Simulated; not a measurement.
## CaTiO3 (I4/mcm): band gap by G0W0 on LDA

Aim: the quasiparticle gap of CaTiO3 (I4/mcm), starting from LDA.

Program: an electronic-structure code. Level of theory: LDA, then G0W0 on it, plane waves, PAW. Results are calculated unless marked as measured.

## Step 1: The structure

It takes space group I4/mcm (No. 140, tetragonal). The conventional cell has a = 5.498 Å, b = 5.498 Å, c = 7.783 Å, α = 90.00°, β = 90.00°, γ = 90.00°. Ca has 12 O at 2.63 to 2.87 Å nearest. Nearest to Ti lie 6 O at 1.95 Å. Nearest to O lie 2 Ti at 1.95 Å and 4 Ca at 2.75 Å. Nearest to O lie 2 Ti at 1.95 Å and 4 Ca at 2.63 to 2.87 Å. Farther neighbours and most contacts between anions are not listed.

The cell and positions come from the Crystallography Open Database and are kept as given unless a step says otherwise.

The logs state that the PAW files were generated under PBE.

## Step 2: Bands along the symmetry lines

Levels along a band path and on the mesh show where this functional puts the band edges.

This step: DFT, LDA, plane waves, PAW; PAW set soft_1.

The input, input.yaml:

```yaml
crystal:
  lattice:
    - [-2.7492, 2.7492, 3.8914]
    - [2.7492, -2.7492, 3.8914]
    - [2.7492, 2.7492, -3.8914]
  atoms:
    - { symbol: Ca, position: [0.75, 0.25, 0.5] }
    - { symbol: Ca, position: [0.25, 0.75, 0.5] }
    - { symbol: Ti, position: [0.0, 0.0, 0.0] }
    - { symbol: Ti, position: [0.5, 0.5, 0.0] }
    - { symbol: O, position: [0.25, 0.25, 0.0] }
    - { symbol: O, position: [0.75, 0.75, 0.0] }
    - { symbol: O, position: [0.7284, 0.2284, 0.9568] }
    - { symbol: O, position: [0.2284, 0.2716, 0.5] }
    - { symbol: O, position: [0.2716, 0.7716, 0.0432] }
    - { symbol: O, position: [0.7716, 0.7284, 0.5] }
kpoints:
  mp_grid: { grid: [6, 6, 6] }
  band_path:
    path:
      - [[0.0, 0.0, 0.0], [0.0, 0.0, 0.5], [0.25, 0.25, 0.25], [0.0, 0.5, 0.0], [0.0, 0.0, 0.0], [0.5, 0.5, -0.5], [0.37477884, 0.62522116, -0.37477884]]
      - [[-0.37477884, 0.37477884, 0.37477884], [0.0, 0.0, 0.0]]
      - [[0.0, 0.0, 0.5], [-0.24955767, 0.24955767, 0.5]]
      - [[0.5, 0.5, -0.24955767], [0.5, 0.5, -0.5]]
    npoints: 10
hamiltonian:
  xc: lda
  pseudopotentials: { kind: paw, paw: { folder: soft_1 }, xc_functional: pbe }
scf:
  occupations: { method: fermi_dirac, width: 0.02 }
  n_extra_bands: 7
output:
  eigenvalues: true
  write_density: true
  write_potential: true
  elf: true
  volumetric_format: npy
```

Launch:

```console
$ dft run input.yaml --threads 4 --pin off --max-ram 138240MiB --backend cuda --events-out ev --progress --plain --runs-dir out --devices 1 --max-vram 26GiB
```

Numbers of over 12 decimals in the logs are rounded to 6 here.

The program printed:

```text
scf.n_extra_bands = 7 over 40 filled bands (N_el = 80.0): the run solves 47 bands
GPUs: using 1 of 1 available (devices: 1).
Engine: dft, x86_64-unknown-linux-gnu
Pseudopotentials: kind: paw
Pseudopotential: Ca, paw, valence charge 10, recommended cutoff 420 eV (normal), soft_1/Ca.paw
Pseudopotential: Ti, paw, valence charge 12, recommended cutoff 420 eV (normal), soft_1/Ti.paw
Pseudopotential: O, paw, valence charge 6, recommended cutoff 420 eV (normal), soft_1/O.paw
Functional definition: SPW92
  exchange = slater_x
  correlation = pw_c
device memory: the entry about to start is reckoned to put 2.5 GiB on a device that reports 63.2 GiB free (of which the cap on the GPU budget leaves the run 26.0 GiB)
GPU FFT provider: cuFFT
GPU libraries: cuBLAS 13.8.2, cuFFT 12.4.0, cuSOLVER 12.3.4
Crystal: 10 atoms, lattice volume = 117.646 Å³
Basis set: ecut = 420 eV, 2277 PW (Γ)
Bands: 47, of which v1, the nominal top of the filled ones, is band 40 counted from 1 (39 counted from 0)
Symmetry: 16 space group operations
Space group: I4/mcm (ITA 140), of the structure as read, at distance tolerance 4.9e-5 Å
k-points: 30 of 216
Non-local potential: Ca, projectors of the file, l = 0: 3, l = 1: 2, l = 2: 2
Non-local potential: Ti, projectors of the file, l = 0: 3, l = 1: 2, l = 2: 3, l = 3: 1
Non-local potential: O, projectors of the file, l = 0: 2, l = 1: 2, l = 2: 1
PAW form: soft (Blöchl's): semilocal exchange-correlation on the pseudo side does not see the compensation charge
PAW frozen core: Ca, regenerated for the run's functional, and the local potential with it (the file was generated under x = pbe(κ = 0.804, μ = 0.219515), c = pbe(β = 0.066725))
PAW frozen core: Ti, regenerated for the run's functional, and the local potential with it (the file was generated under x = pbe(κ = 0.804, μ = 0.219515), c = pbe(β = 0.066725))
PAW frozen core: O, regenerated for the run's functional, and the local potential with it (the file was generated under x = pbe(κ = 0.804, μ = 0.219515), c = pbe(β = 0.066725))
PAW one-centre angular grid: Ca, 110 points (default); XC on 64 Gauss nodes
PAW one-centre angular grid: Ti, 590 points (default); XC on 64 Gauss nodes
PAW one-centre angular grid: O, 110 points (default); XC on 64 Gauss nodes
Initial density: superposition of atomic densities (chi_scale 0.1, normalization cell, long waves kept (reshape's long-wave potential 0.00 eV rms))
Initial wavefunctions: pseudopotential atomic-orbital guess
GPU buffer pool allocated for 64000 grid points (all kernels)
GPU transforms: local potential and band sums: pruned to the plane-wave sphere, on 40×40×40
Functional: x = slater, c = lda
SCF iter   1: F=—  HF=-11795.367319 eV  |F-HF|=—  |Δ(HF+E_count)|=         —  Δρ=5.80e-2  dr2=3.36e0  ethr=3.10e-3  ⟨swp⟩=14.4  Hψ=7282  notcnv=0
preconditioner: auto → Resta (q_TF=auto, 2.558 Å⁻¹)  ε∞=5.3  [insulator: Δε(μ)=1.818 eV  Ē_g=12.832 eV  σ=0.020 eV  W_gap=1.00  n_scr=26 (ndim 8)  ℏωp=26.5 eV  f_vac=0.000  D(μ)=0.00/eV (n_scr^D=0)  ε∞_Penn≈5.3]
SCF iter   2: F=—  HF=-11794.602031 eV  |F-HF|=—  |Δ(HF+E_count)|=   7.65e-1  Δρ=2.67e-2  dr2=8.21e-1  ethr=3.10e-3  ⟨swp⟩=3.7  Hψ=3137  notcnv=0  defer=30
SCF iter   3: F=—  HF=-11794.466628 eV  |F-HF|=—  |Δ(HF+E_count)|=   1.35e-1  Δρ=9.41e-3  dr2=7.38e-2  ethr=1.03e-3  ⟨swp⟩=3.8  Hψ=4566  notcnv=0  defer=30
SCF iter   4: F=—  HF=-11794.454166 eV  |F-HF|=—  |Δ(HF+E_count)|=   1.25e-2  Δρ=2.25e-3  dr2=4.43e-3  ethr=9.22e-5  ⟨swp⟩=3.2  Hψ=3105  notcnv=0  defer=30
SCF iter   5: F=—  HF=-11794.454685 eV  |F-HF|=—  |Δ(HF+E_count)|=   5.19e-4  Δρ=4.22e-4  dr2=1.90e-4  ethr=5.54e-6  ⟨swp⟩=2.9  Hψ=2359  notcnv=0  defer=30
SCF iter   6: F=—  HF=-11794.454514 eV  |F-HF|=—  |Δ(HF+E_count)|=   1.72e-4  Δρ=7.31e-5  dr2=5.34e-6  ethr=2.37e-7  ⟨swp⟩=2.0  Hψ=2153  notcnv=0  defer=30
SCF iter   7: F=—  HF=-11794.454606 eV  |F-HF|=—  |Δ(HF+E_count)|=   9.20e-5  Δρ=2.86e-5  dr2=6.68e-7  ethr=6.68e-9  ⟨swp⟩=2.0  Hψ=2324  notcnv=0  defer=30
SCF iter   8: F=-11794.454605 eV  HF=-11794.454605 eV  |F-HF|=4.76e-8  |Δ(HF+E_count)|=   8.21e-8  Δρ=8.82e-6  dr2=7.73e-8  ethr=1.25e-10  ⟨swp⟩=13.4  Hψ=5150  notcnv=0
SCF 1 converged in 8 iterations: F = -11794.454605 eV  dr2 = 7.73e-8
  greatest PAW one-centre occupation: 0.998 electrons in one spin orbital (limit 2), on the Ti atom at site 3 (counted from 0), in its partial waves of l = 0
device memory: the entry about to start is reckoned to put 6.4 GiB on a device that reports 63.2 GiB free (of which the cap on the GPU budget leaves the run 26.0 GiB)
NSCF: frozen V_eff on 94 k-points, pencils in batches of 32, up to order 208
SCF converged after 8 iterations
Free energy (F): -11794.454605 eV
Harris-Foulkes:  -11794.454605 eV  (|F-HF|=4.76e-8)
Internal energy: -11794.454605 eV  (E = F + TS)
E sigma→0 (E₀):  -11794.454605 eV
Fermi energy:    9.479740 eV
--- Per-component energies (eV) ---
  E_band       = -604.740412
  E_kinetic    = 2065.538624
  E_local      = -5075.965823  (includes V_loc(G=0)·N_el)
  E_nonlocal   = 633.333403
  E_hartree    = 1838.819373
  E_xc         = -907.897763
  E_vxc        = -1152.739573  (∫ρ·V_xc dr)
  E_paw        = -4537.157993  (= ΣΔE_a)
  E_vpaw       = -752.553209  (= ΣTr[D̂ρ^β])
  E_aug_tail   = 0.004602  (compensation charges beyond the density's cutoff)
  E_ewald      = -5812.928791
  E_core_change = 1.799762  (= ΣΔE_core)
  E_smearing   = -0.000000  (= −TS)
  E_closure    = 0.000000  (closes the sum)
  Σ components = -11794.454605   (vs F -11794.454605, Δ=0.00e0)
--- Band table (eV; the first three rows and the last of 30) ---
  k-point 0: bands = [... 36 lower, 8.1411, 8.4146, 8.5397, 8.5397, 10.4075, 10.4075, 10.4136, 12.6624, ... 3 higher]
  k-point 1: bands = [... 36 lower, 8.0041, 8.1870, 8.2234, 8.5392, 10.4401, 10.9677, 10.9889, 12.6414, ... 3 higher]
  k-point 2: bands = [... 36 lower, 7.4537, 7.8815, 7.8891, 8.5061, 10.5157, 11.8860, 11.9038, 12.3815, ... 3 higher]
  k-point 29: bands = [... 36 lower, 6.8428, 7.8859, 7.8859, 8.4249, 10.5868, 12.2462, 12.2462, 12.4384, ... 3 higher]
```

Wall time 5.5 s (1 × NVIDIA H100 80GB HBM3 (shared by 3 runs) with 4 threads of AMD EPYC 7R13 (Zen 3), shared host); peak memory 0.96 GiB; 5.1 s of CPU time.

In the SCF lines HF is the Harris–Foulkes energy and dr2 the Hartree energy of the density residual, in eV; the loop may stop once dr2 is under the threshold and the program's other checks hold. Hψ counts applications of the Hamiltonian.

This step gave:

```
filled bands         : 40
gap                  : 1.864 eV
valence top at       : k = (0.000, 0.000, 0.100)
conduction bottom at : Γ
least direct gap     : 1.868 eV
```

Over mesh and path the gap is 1.864 eV, from k = (0.000, 0.000, 0.100) to k = Γ. The least direct gap found is 1.868 eV, at k = Γ. On the 6×6×6 mesh alone the same run gives 1.868 eV, so that mesh misses an edge of LDA: 1.868 − 1.864 = +0.004 eV.

The electronic bands at the labelled points (eV, zero at the top of the highest nominally filled band):

```
     point  band 37  band 38  band 39  band 40  band 41  band 42  band 43  band 44
         Γ    -0.40    -0.13     0.00     0.00     1.86     1.86     1.87     4.12
   halfway    -0.67    -0.61    -0.61    -0.02     1.93     2.90     2.93     3.96
         X    -1.69    -0.70    -0.69    -0.06     2.01     3.73     3.75     3.75
   halfway    -1.35    -1.06    -0.90    -0.19     2.33     3.59     3.74     3.75
         P    -1.29    -1.29    -0.64    -0.64     3.00     3.00     3.75     3.75
   halfway    -1.14    -1.14    -0.63    -0.63     3.09     3.09     3.58     3.58
         N    -0.85    -0.85    -0.58    -0.58     3.30     3.30     3.37     3.37
   halfway    -0.80    -0.38    -0.38    -0.20     2.38     2.47     2.49     4.06
         Γ    -0.40    -0.13     0.00     0.00     1.86     1.86     1.87     4.12
   halfway    -0.66    -0.57    -0.57    -0.12     1.95     2.92     2.92     4.04
         M    -1.70    -0.66    -0.66    -0.12     2.04     3.70     3.70     3.90
   halfway    -1.61    -0.88    -0.75    -0.17     2.21     3.66     3.67     3.87
         S    -1.43    -1.20    -0.92    -0.31     2.59     3.49     3.55     3.84
jump to S0    -1.43    -1.20    -0.92    -0.31     2.59     3.49     3.55     3.84
   halfway    -0.85    -0.59    -0.52    -0.24     2.50     2.63     2.86     3.83
         Γ    -0.40    -0.13     0.00     0.00     1.86     1.86     1.87     4.12
 jump to X    -1.69    -0.70    -0.69    -0.06     2.01     3.73     3.75     3.75
   halfway    -1.33    -1.04    -0.91    -0.19     2.32     3.55     3.74     3.74
         R    -1.30    -1.27    -0.64    -0.63     2.96     3.00     3.72     3.82
 jump to G    -1.30    -1.27    -0.64    -0.63     2.96     3.00     3.72     3.82
   halfway    -1.35    -1.01    -0.87    -0.23     2.36     3.52     3.70     3.84
         M    -1.70    -0.66    -0.66    -0.12     2.04     3.70     3.70     3.90
```

Valence density in the ac plane of the conventional cell at fractional y = 0.000, with atoms of Ca and Ti and O within 0.2 Å of it. It is the smooth field of the valence electrons, not physical close to the nuclei.

Values in e/Å³, 21 rows by 15 columns, each cell a mean:
```
 9  4  1  0  0  0  0  0  0  0  0  0  0  2  7
 3  1  0  0  0  0  0  0  0  0  0  0  0  1  2
 1  0  0  0  0  0  0  1  0  0  0  0  0  0  1
 2  1  0  0  0  0  2  3  2  1  0  0  0  1  2
 7  3  1  0  0  1  4  6  5  2  0  0  0  2  5
 7  3  1  0  0  1  4  6  5  2  0  0  0  2  5
 3  1  0  0  0  0  2  3  3  1  0  0  0  1  2
 1  0  0  0  0  0  0  1  1  0  0  0  0  0  1
 3  1  0  0  0  0  0  0  0  0  0  0  0  1  2
 9  4  1  0  0  0  0  0  0  0  0  0  0  2  7
11  5  1  0  0  0  0  0  0  0  0  0  0  3  9
 6  3  0  0  0  0  0  0  0  0  0  0  0  1  5
 1  1  0  0  0  0  0  0  0  0  0  0  0  0  1
 1  1  0  0  0  0  1  1  1  0  0  0  0  0  1
 4  2  1  0  0  1  3  5  4  1  0  0  0  1  3
 8  3  1  0  0  1  4  7  6  2  0  0  0  2  6
 5  2  1  0  0  1  3  5  4  2  0  0  0  1  4
 1  1  0  0  0  0  1  2  1  0  0  0  0  0  1
 1  1  0  0  0  0  0  0  0  0  0  0  0  0  1
 5  2  0  0  0  0  0  0  0  0  0  0  0  1  4
11  5  1  0  0  0  0  0  0  0  0  0  0  3  9
```
Columns run along a (5.5 Å), rows up along c (7.8 Å), edges of the conventional cell, whose origin can differ from the input's. Atoms in or near the plane, at fractional coordinates: Ca at (0.50, 0.75), Ca at (0.50, 0.25), Ti at (0.00, 0.00), Ti at (0.00, 0.50), O at (0.00, 0.25), O at (0.00, 0.75).

Electrostatic potential energy in the ac plane of the conventional cell at fractional y = 0.000, with atoms of Ca and Ti and O within 0.2 Å of it. With pseudopotentials it is smooth inside the atoms' cores, unlike the true potential.

Ten even steps from '0' (-49 eV) to '9' (13 eV), each cell a mean:
```
236999999999742
358999999999864
789999877899987
579997423689996
249986100489973
249986100489963
579997423689986
789999877899997
458999999999864
236999999999742
225999999999732
237999999999853
578999888999976
789998655799997
369996201589984
149986000379962
369996201589974
789998655799997
678999888999986
247999999999853
225999999999732
```
Columns run along a (5.5 Å; values clipped at the 3rd and 97th percentile), rows up along c (7.8 Å), edges of the conventional cell, whose origin can differ from the input's. Atoms in or near the plane, at fractional coordinates: Ca at (0.50, 0.75), Ca at (0.50, 0.25), Ti at (0.00, 0.00), Ti at (0.00, 0.50), O at (0.00, 0.25), O at (0.00, 0.75).

(Part 1 of 2 ends here.)

[Paths, hosts, dates, memory and timing lines, banners, echoed tables and standing remarks are left out of the program output.]

[Logs are printed without paths, hosts, clocks, repeated set-up lines and the standing remarks that a program may print on its own settings, such as how far it seeks lower states.]

[Runs of the session that timed out or met a known fault of the program may be left out.]

[Cells called generated may have been cut or substituted from an entry of the Crystallography Open Database or the Materials Project.]

[Hosts, paths, dates, database ids (printed as entryN), source tags and the programs' standing remarks are cut or masked in the printed files.]

[Where an RPA ε∞ is given, it is that of the G0W0 mesh and is not shown converged in it. Names of k-points follow the symmetry that the program found, which can be lower than the space group named. Band edges on a path are those of the sampled points; other points can move an edge, and change direct to indirect where valleys lie close.]

[Hybrid gaps are those of their k-mesh and are not shown converged in it.]
